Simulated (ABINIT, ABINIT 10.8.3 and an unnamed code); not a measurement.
# Do two plane-wave codes agree on Ga2O3 (C2/m)?

At matched settings, how closely do two programs agree for Ga2O3 (C2/m)?

Method: PBE and many-body steps on it, plane waves, in ABINIT 10.8.3 and the unnamed code.

## (1) The structure

The structure is monoclinic, space group C2/m (No. 12). The conventional cell has a = 12.214 Å, b = 3.037 Å, c = 5.798 Å, α = 90.00°, β = 103.83°, γ = 90.00°. Nearest to Ga lie 4 O at 1.83 to 1.86 Å. Ga has 6 O at 1.94 to 2.07 Å nearest. Nearest to O lie 3 Ga at 1.83 to 1.94 Å. O has 4 Ga at 1.86 to 2.07 Å nearest. Nearest to O lie 3 Ga at 1.83 to 1.94 Å. Farther neighbours and most contacts between anions are not listed.

The cell and positions come from the Crystallography Open Database and are kept as given unless a step says otherwise.

## (2) Empty states on the mesh, 4×4×2 mesh, 216 bands

This step: ABINIT 10.8.3; DFT, PBE, plane waves, norm-conserving pseudopotentials.

The sums over transitions need many empty states on a uniform mesh; this step solves for them.

run.abi reads:

```
acell 3*1.0 Angstrom
rprim 
  6.107000000000 -1.518550000000 0.000000000000
  6.107000000000 1.518550000000 0.000000000000
  -1.385988895900 0.000000000000 5.630008738000
ntypat 2
znucl 31 8
natom 10
typat 1 1 1 1 2 2 2 2 2 2
xred 
  0.090500000000 0.090500000000 0.794600000000
  0.909500000000 0.909500000000 0.205400000000
  0.658660000000 0.658660000000 0.314020000000
  0.341340000000 0.341340000000 0.685980000000
  0.164500000000 0.164500000000 0.109800000000
  0.835500000000 0.835500000000 0.890200000000
  0.173300000000 0.173300000000 0.563200000000
  0.826700000000 0.826700000000 0.436800000000
  0.495900000000 0.495900000000 0.256600000000
  0.504100000000 0.504100000000 0.743400000000
pp_dirpath "pseudos"
pseudos "Ga.upf, O.upf"
ecut 45
ngkpt 4 4 2
nshiftk 1
shiftk 0 0 0
kptopt 1
chksymbreak 0
iscf -2
irdden 1
istwfk *1
nband 216
nbdbuf 18
tolwfr 1e-09
nstep 60
prtvol 0
indata_prefix "in"
outdata_prefix "out"
tmpdata_prefix "tmp"
```

Launch:

```bash
OMP_NUM_THREADS=1 mpirun -n 4 abinit run.abi > log
```

Numbers of over 12 decimals in the logs are rounded to 6 here.

Log:

```text
.Version 10.8.3 of ABINIT. v10.8.2 released Aug 2026.

 Symmetries : space group C2/m (# 12); Bravais mC (1-face-center monocl.)
[... echo of the input left out ...]
== DATASET  1 ==================================================================
-   mpi_nproc: 4, omp_nthreads: 1 (-1 if OMP is not activated)

--- !DatasetInfo
iteration_state: {dtset: 1, }
dimensions: {natom: 10, nkpt: 14, mband: 216, nsppol: 1, nspinor: 1, nspden: 1, mpw: 10196, }
cutoff_energies: {ecut:  45.0, pawecutdg:  -1.0, }
[...]
2.54907    2.55964    2.59685    2.61027    2.61248    2.61551    2.62530    2.63375
   2.63490    2.68371    2.68565    2.71272    2.72689    2.73299    2.75085    2.77869
 prteigrs : prtvol=0 or 1, do not print more k-points.

== END DATASET(S) ==============================================================
================================================================================

 -outvars: echo values of variables after computation  --------
            nband         216
             nkpt          14
          spgroup          12
 [... the other variables as echoed above ...]

 Calculation completed.
```

Wall time 6.6 min (4 MPI ranks of Arm Neoverse V2, shared host); peak memory 0.88 GiB; 27 min of CPU time.

This step gave:

* gap: 2.462 eV
* k of the valence top: 0.5, 0.5, 0.5
* k of the conduction bottom: 0, 0, 0
* least direct gap: 2.480 eV
* k points computed: 14
* lowest point of the top converged band, above the valence top: 63.2205 eV

On this mesh the gap is 2.462 eV.

The density comes from a self-consistent run that is not shown.

## (3) Screening, 4×4×2 mesh, 116 bands, screening to 98 eV

The RPA dielectric matrix is built and inverted for each q.

This step: RPA screening on PBE, plane waves, norm-conserving pseudopotentials.

Edit run.abi of step 2 so:

```diff
@@ -28,10 +28,11 @@
 chksymbreak 0
-iscf -2
-irdden 1
 istwfk *1
-nband 216
-nbdbuf 18
-tolwfr 1e-09
-nstep 60
-prtvol 0
+occopt 1
+irdwfk 1
+optdriver 3
+nband 116
+ecuteps 3.6
+inclvkb 2
+awtr 1
+symchi 1
 indata_prefix "in"
```

Log:

```text
.Version 10.8.3 of ABINIT. v10.8.2 released Aug 2026.

 Symmetries : space group C2/m (# 12); Bravais mC (1-face-center monocl.)
[... echo of the input left out ...]
== DATASET  1 ==================================================================
-   mpi_nproc: 4, omp_nthreads: 1 (-1 if OMP is not activated)

--- !DatasetInfo
iteration_state: {dtset: 1, }
dimensions: {natom: 10, nkpt: 14, mband: 116, nsppol: 1, nspinor: 1, nspden: 1, mpw: 10196, }
cutoff_energies: {ecut:  45.0, pawecutdg:  -1.0, }
electrons: {nelect:   1.20000000E+02, charge:   0.00000000E+00, occopt:   1.00000000E+00, tsmear:   1.00000000E-02, }

 SCREENING: Calculation of the susceptibility and dielectric matrices

 Based on a program developped by R.W. Godby, V. Olevano, G. Onida, and L. Reining.
 Incorporated in ABINIT by V. Olevano, G.-M. Rignanese, and M. Torrent.
.Using double precision arithmetic ; gwpc =  8

[... cell and pseudopotentials left out ...]
--------------------------------------------------------------------------------

 ==== K-mesh for the wavefunctions ====
 Number of points in the irreducible wedge :    14
[... list of points left out ...]
 Together with  4 symmetry operations and time-reversal symmetry
 yields    32 points in the full Brillouin Zone.

 ==== Q-mesh for the screening function ====
 Number of points in the irreducible wedge :    14
[... list of points left out ...]
 Together with  4 symmetry operations and time-reversal symmetry
 yields    32 points in the full Brillouin Zone.

 setmesh: FFT mesh size selected  =    45x   45x   45
          total number of points  =        91125

 vcoul_init : cutoff-mode = AUXILIARY_FUNCTION
 q-points for optical limit:   1
     1)      0.000010    0.000020    0.000030

- screening: taking advantage of time-reversal symmetry
- Maximum band index for partially occupied states nbvw = 60
- Remaining bands to be divided among processors   nbcw = 56
- Number of bands treated by each node ~14

 Number of electrons calculated from density =  120.0000; Expected =  120.0000
 average of density, n =  0.170290
 r_s =    1.1192
 omega_plasma =   39.8061 [eV]

 calculating chi0 at frequencies [eV] :
  1    0.000000E+00    0.000000E+00
  2    0.000000E+00    3.980612E+01

--------------------------------------------------------------------------------
  q-point number  1        q = ( 0.000000, 0.000000, 0.000000) [r.l.u.]
--------------------------------------------------------------------------------
[... chi0 elements left out ...]
 For q-point:  0.000010 0.000020 0.000030
  dielectric constant =   4.1019
  dielectric constant without local fields =   4.2744

  Average fulfillment of the sum rule on Im[epsilon] for q-point    1 :     21.38  [%]
[... wings left out ...]
  q-point number  2        q = ( 0.250000, 0.000000, 0.000000) [r.l.u.]
--------------------------------------------------------------------------------
[... chi0 elements left out ...]
  Average fulfillment of the sum rule on Im[epsilon] for q-point    2 :     24.49  [%]

 [... 12 further q-points ...]
```

Elapsed: 8 min, on 4 MPI ranks; peak memory 7.1 GiB.

This step gave:

| Item | Value |
| --- | --- |
| ε∞ with local fields, on this mesh, along the program's q direction | 4.102 |
| the same without local fields | 4.274 |
| plasma frequency | 39.81 eV |
| plane waves in the screening matrix | 229 |

Local fields lower ε∞ by 4 %. On a Γ-centred mesh this coarse the value itself is usually too large, while a short band sum pulls it down.

## (4) ABINIT, norm-conserving, Godby-Needs plasmon pole

The self-energy is evaluated for the states that the input lists, and the levels follow from it, in one-shot runs by the linearised quasiparticle equation.

This step: G0W0 on PBE, plane waves, norm-conserving pseudopotentials.

Edit run.abi of step 3 so:

```diff
@@ -31,8 +31,17 @@
 irdwfk 1
-optdriver 3
+optdriver 4
 nband 116
+gwcalctyp 0
+ecutsigx 45
+symsigma 1
+nkptgw 2
+kptgw 
+  0.5000000000 0.5000000000 0.5000000000
+  0.0000000000 0.0000000000 0.0000000000
+bdgw 
+  59 62
+  59 62
 ecuteps 3.6
-inclvkb 2
-awtr 1
-symchi 1
+irdscr 1
+ppmodel 1
 indata_prefix "in"
```

Log:

```text
.Version 10.8.3 of ABINIT. v10.8.2 released Aug 2026.

 Symmetries : space group C2/m (# 12); Bravais mC (1-face-center monocl.)
[... echo of the input left out ...]
== DATASET  1 ==================================================================
-   mpi_nproc: 4, omp_nthreads: 1 (-1 if OMP is not activated)

--- !DatasetInfo
iteration_state: {dtset: 1, }
dimensions: {natom: 10, nkpt: 14, mband: 116, nsppol: 1, nspinor: 1, nspden: 1, mpw: 10196, }
cutoff_energies: {ecut:  45.0, pawecutdg:  -1.0, }
electrons: {nelect:   1.20000000E+02, charge:   0.00000000E+00, occopt:   1.00000000E+00, tsmear:   1.00000000E-02, }

 SIGMA: Calculation of the GW corrections

 Based on a program developped by R.W. Godby, V. Olevano, G. Onida, and L. Reining.
 Incorporated in ABINIT by V. Olevano, G.-M. Rignanese, and M. Torrent.
.Using double precision arithmetic ; gwpc =  8

[... cell and pseudopotentials left out ...]
--------------------------------------------------------------------------------

 ==== K-mesh for the wavefunctions ====
 Number of points in the irreducible wedge :    14
[... list of points left out ...]
 Together with  4 symmetry operations and time-reversal symmetry
 yields    32 points in the full Brillouin Zone.

 ==== Q-mesh for screening function ====
 Number of points in the irreducible wedge :    14
[... list of points left out ...]
 Together with  4 symmetry operations and time-reversal symmetry
 yields    32 points in the full Brillouin Zone.

 vcoul_init : cutoff-mode = AUXILIARY_FUNCTION
 q-points for optical limit:   1
     1)      0.000010    0.000020    0.000030
 setmesh: FFT mesh size selected  =    72x   72x   72
          total number of points  =       373248

 Number of electrons calculated from density =  120.0000; Expected =  120.0000
 average of density, n =  0.170290
 r_s =    1.1192
 omega_plasma =   39.8061 [eV]

 === KS Band Gaps ===
  >>>> For spin  1
   Minimum direct gap =   2.4800 [eV], located at k-point      :   0.0000  0.0000  0.0000
   Fundamental gap    =   2.4620 [eV], Top of valence bands at :   0.5000  0.5000  0.5000
                                       Bottom of conduction at :   0.0000  0.0000  0.0000
 SIGMA fundamental parameters:
 PLASMON POLE MODEL  1
 number of plane-waves for SigmaX                10161
 number of plane-waves for SigmaC and W            229
 number of plane-waves for wavefunctions         10161
 number of bands                                   116
 number of independent spin polarizations            1
 number of spinorial components                      1
 number of k-points in IBZ                          14
 number of q-points in IBZ                          14
 number of symmetry operations                       4
 number of k-points in BZ                           32
 number of q-points in BZ                           32
 number of frequencies for dSigma/dE                 9
 frequency step for dSigma/dE [eV]                0.25
 number of omega for Sigma on real axis              0
 max omega for Sigma on real axis  [eV]           0.00
 zcut for avoiding poles [eV]                     0.10

 EPSILON^-1 parameters (SCR file):
 dimension of the eps^-1 matrix on file            229
 dimension of the eps^-1 matrix used               229
 number of plane-waves for wavefunctions         10161
 number of bands                                   116
 number of q-points in IBZ                          14
 number of frequencies                               2
 number of real frequencies                          1
 number of imag frequencies                          1

 matrix elements of self-energy operator (all in [eV])

 Perturbative Calculation

--- !SelfEnergy_ee
iteration_state: {dtset: 1, }
kpoint     : [   0.500,    0.500,    0.500, ]
spin       : 1
KS_gap     :    5.235
QP_gap     :    7.427
Delta_QP_KS:    2.193
data: !SigmaeeData |
     Band     E0 <VxcDFT>   SigX SigC(E0)      Z dSigC/dE  Sig(E)    E-E0       E
       59   4.569 -20.571 -26.474   5.284   0.792  -0.262 -21.062  -0.491   4.078
       60   5.156 -20.427 -26.459   5.454   0.791  -0.264 -20.884  -0.457   4.699
       61  10.391 -16.867 -11.909  -2.873   0.833  -0.201 -15.131   1.736  12.126
       62  10.522 -16.255 -11.224  -2.992   0.831  -0.203 -14.560   1.695  12.217

--- !SelfEnergy_ee
iteration_state: {dtset: 1, }
kpoint     : [   0.000,    0.000,    0.000, ]
spin       : 1
KS_gap     :    2.480
QP_gap     :    4.140
Delta_QP_KS:    1.660
data: !SigmaeeData |
     Band     E0 <VxcDFT>   SigX SigC(E0)      Z dSigC/dE  Sig(E)    E-E0       E
       59   4.876 -20.620 -26.337   5.185   0.792  -0.263 -21.041  -0.421   4.455
       60   5.138 -20.974 -26.969   5.401   0.793  -0.261 -21.445  -0.471   4.666
       61   7.618 -15.106 -10.903  -2.796   0.844  -0.185 -13.918   1.188   8.806
       62  10.904 -15.896 -10.511  -3.237   0.835  -0.197 -14.101   1.795  12.699

== END DATASET(S) ==============================================================
================================================================================

 -outvars: echo values of variables after computation  --------
           etotal      0.0000000000E+00
            nband         116
             nkpt          14
          spgroup          12
 [... the other variables as echoed above ...]

 Calculation completed.
```

Elapsed: 22 s, on 4 MPI ranks; peak memory 6 GiB; 88 s of CPU time.

This step gave:

```yaml
g0w0_gap_on_the_points_computed: 4.107 eV
starting_gap_on_the_mesh: 2.462 eV
k_of_the_valence_top: 0.5, 0.5, 0.5
k_of_the_conduction_bottom: 0, 0, 0
z_at_the_valence_top: 0.791
z_at_the_conduction_bottom: 0.844
least_direct_g0w0_gap_on_the_computed_points: 4.140 eV
```

The gap on the mesh goes from 2.46 eV to 4.11 eV, a correction of +1.64 eV.

## (5) Screening, 4×4×2 mesh, 116 bands, screening to 98 eV

This step: RPA screening on PBE, plane waves, norm-conserving pseudopotentials.

Edit run.abi of step 4 so:

```diff
@@ -31,17 +31,14 @@
 irdwfk 1
-optdriver 4
+optdriver 3
 nband 116
-gwcalctyp 0
-ecutsigx 45
-symsigma 1
-nkptgw 2
-kptgw 
-  0.5000000000 0.5000000000 0.5000000000
-  0.0000000000 0.0000000000 0.0000000000
-bdgw 
-  59 62
-  59 62
 ecuteps 3.6
-irdscr 1
-ppmodel 1
+inclvkb 2
+awtr 1
+symchi 1
+gwcalctyp 2
+nfreqre 16
+freqremax 40 eV
+nfreqim 8
+spmeth 1
+nomegasf 120
 indata_prefix "in"
```

Log:

```text
.Version 10.8.3 of ABINIT. v10.8.2 released Aug 2026.

 Symmetries : space group C2/m (# 12); Bravais mC (1-face-center monocl.)
[... echo of the input left out ...]
== DATASET  1 ==================================================================
-   mpi_nproc: 4, omp_nthreads: 1 (-1 if OMP is not activated)

--- !DatasetInfo
iteration_state: {dtset: 1, }
dimensions: {natom: 10, nkpt: 14, mband: 116, nsppol: 1, nspinor: 1, nspden: 1, mpw: 10196, }
cutoff_energies: {ecut:  45.0, pawecutdg:  -1.0, }
electrons: {nelect:   1.20000000E+02, charge:   0.00000000E+00, occopt:   1.00000000E+00, tsmear:   1.00000000E-02, }

 SCREENING: Calculation of the susceptibility and dielectric matrices

 Based on a program developped by R.W. Godby, V. Olevano, G. Onida, and L. Reining.
 Incorporated in ABINIT by V. Olevano, G.-M. Rignanese, and M. Torrent.
.Using double precision arithmetic ; gwpc =  8

[... cell and pseudopotentials left out ...]
--------------------------------------------------------------------------------

 ==== K-mesh for the wavefunctions ====
 Number of points in the irreducible wedge :    14
[... list of points left out ...]
 Together with  4 symmetry operations and time-reversal symmetry
 yields    32 points in the full Brillouin Zone.

 ==== Q-mesh for the screening function ====
 Number of points in the irreducible wedge :    14
[... list of points left out ...]
 Together with  4 symmetry operations and time-reversal symmetry
 yields    32 points in the full Brillouin Zone.

 setmesh: FFT mesh size selected  =    45x   45x   45
          total number of points  =        91125

 vcoul_init : cutoff-mode = AUXILIARY_FUNCTION
 q-points for optical limit:   1
     1)      0.000010    0.000020    0.000030

- screening: taking advantage of time-reversal symmetry
- Maximum band index for partially occupied states nbvw = 60
- Remaining bands to be divided among processors   nbcw = 56
- Number of bands treated by each node ~14

 Number of electrons calculated from density =  120.0000; Expected =  120.0000
 average of density, n =  0.170290
 r_s =    1.1192
 omega_plasma =   39.8061 [eV]

 calculating chi0 at frequencies [eV] :
  1    0.000000E+00    0.000000E+00
  2    2.666667E+00    0.000000E+00
  3    5.333333E+00    0.000000E+00
[...]
23    0.000000E+00    1.013793E+02
 24    0.000000E+00    1.427431E+02

--------------------------------------------------------------------------------
  q-point number  1        q = ( 0.000000, 0.000000, 0.000000) [r.l.u.]
--------------------------------------------------------------------------------
[... chi0 elements left out ...]
  [... further frequencies ...]

 No. of calculated frequencies >  15, stop printing
 For q-point:  0.000010 0.000020 0.000030
  dielectric constant =   4.1634
  dielectric constant without local fields =   4.3391

  Average fulfillment of the sum rule on Im[epsilon] for q-point    1 :     21.38  [%]
[... wings left out ...]
  q-point number  2        q = ( 0.250000, 0.000000, 0.000000) [r.l.u.]
--------------------------------------------------------------------------------
[... chi0 elements left out ...]
  [... further frequencies ...]

 No. of calculated frequencies >  15, stop printing
  Average fulfillment of the sum rule on Im[epsilon] for q-point    2 :     24.49  [%]

 [... 12 further q-points ...]
```

It took 8.6 min on 4 MPI ranks; peak memory 7.5 GiB; 35 min of CPU time.

Numbers from this step:

```
ε∞ with local fields, on this mesh, along the program's q direction : 4.163
the same without local fields                                       : 4.339
plasma frequency                                                    : 39.81 eV
plane waves in the screening matrix                                 : 229
```

(Part 1 of 3 ends here.)

[Paths, hosts, dates, memory and timing lines, banners, echoed tables and standing remarks are left out of the program output.]

[Logs are printed without paths, hosts, clocks, repeated set-up lines and the standing remarks that a program may print on its own settings, such as how far it seeks lower states.]

[Runs of the session that timed out or met a known fault of the program may be left out.]

[Hosts, paths, dates, database ids (printed as entryN), source tags and the programs' standing remarks are cut or masked in the printed files.]

[G0W0 gaps are taken among the corrected bands and points alone; a level outside them can change the order at an edge.]

[Where the unnamed code stands beside ABINIT at settings called matched, ABINIT's density can come from a denser mesh and the files from another edition; pairs whose starting gaps differed by over 0.03 eV were left out, so agreement reads better than it is.]
